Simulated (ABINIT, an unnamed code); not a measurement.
Planning a run of ABINIT 10.8.3.22 (patched build) on RbBr (Pm-3m). The input:

```
acell 3*1.0 Angstrom
rprim 
  4.126077300000 0.000000000000 0.000000000000
  0.000000000000 4.126077300000 0.000000000000
  0.000000000000 0.000000000000 4.126077300000
ntypat 2
znucl 37 35
natom 2
typat 1 2
xred 
  0.000000000000 0.000000000000 0.000000000000
  0.500000000000 0.500000000000 0.500000000000
pp_dirpath "pseudos"
pseudos "Rb.upf, Br.upf"
ecut 18
ngkpt 4 4 4
nshiftk 1
shiftk 0.11 0.21 0.31
kptopt 3
chksymbreak 0
istwfk *1
occopt 1
irdwfk 1
optdriver 99
bs_calctype 1
mbpt_sciss 2.420 eV
bs_loband 6
nband 14
bs_exchange_term 1
bs_coulomb_term 21
bs_coupling 0
bs_algorithm 2
bs_freq_mesh 0 13 0.1 eV
zcut 0.15 eV
ecuteps 3
ecutwfn 12
inclvkb 2
mdf_epsinf 2.97
irdden 1
bs_haydock_niter 300
bs_haydock_tol -0.02 0
indata_prefix "in"
outdata_prefix "out"
tmpdata_prefix "tmp"
```

```sh
abinit run.abi > log
```

How long will it take on 1 MPI rank of Arm Neoverse V2, shared host, and how much memory?

It took 53 s; on shared hardware allow 27 s to 1.8 min. Peak host memory was 0.22 GiB.

The kernel grows as the square of the matrix size, and full diagonalisation as its cube.

[Paths, hosts, dates, memory and timing lines, banners, echoed tables and standing remarks are left out of the program output.]

[Logs are printed without paths, hosts, clocks, repeated set-up lines and the standing remarks that a program may print on its own settings, such as how far it seeks lower states.]

[Runs of the session that timed out or met a known fault of the program may be left out.]

[Hosts, paths, dates, database ids (printed as entryN), source tags and the programs' standing remarks are cut or masked in the printed files.]

[G0W0 gaps are taken among the corrected bands and points alone; a level outside them can change the order at an edge.]

[Where the unnamed code stands beside ABINIT at settings called matched, ABINIT's density can come from a denser mesh and the files from another edition; pairs whose starting gaps differed by over 0.03 eV were left out, so agreement reads better than it is.]
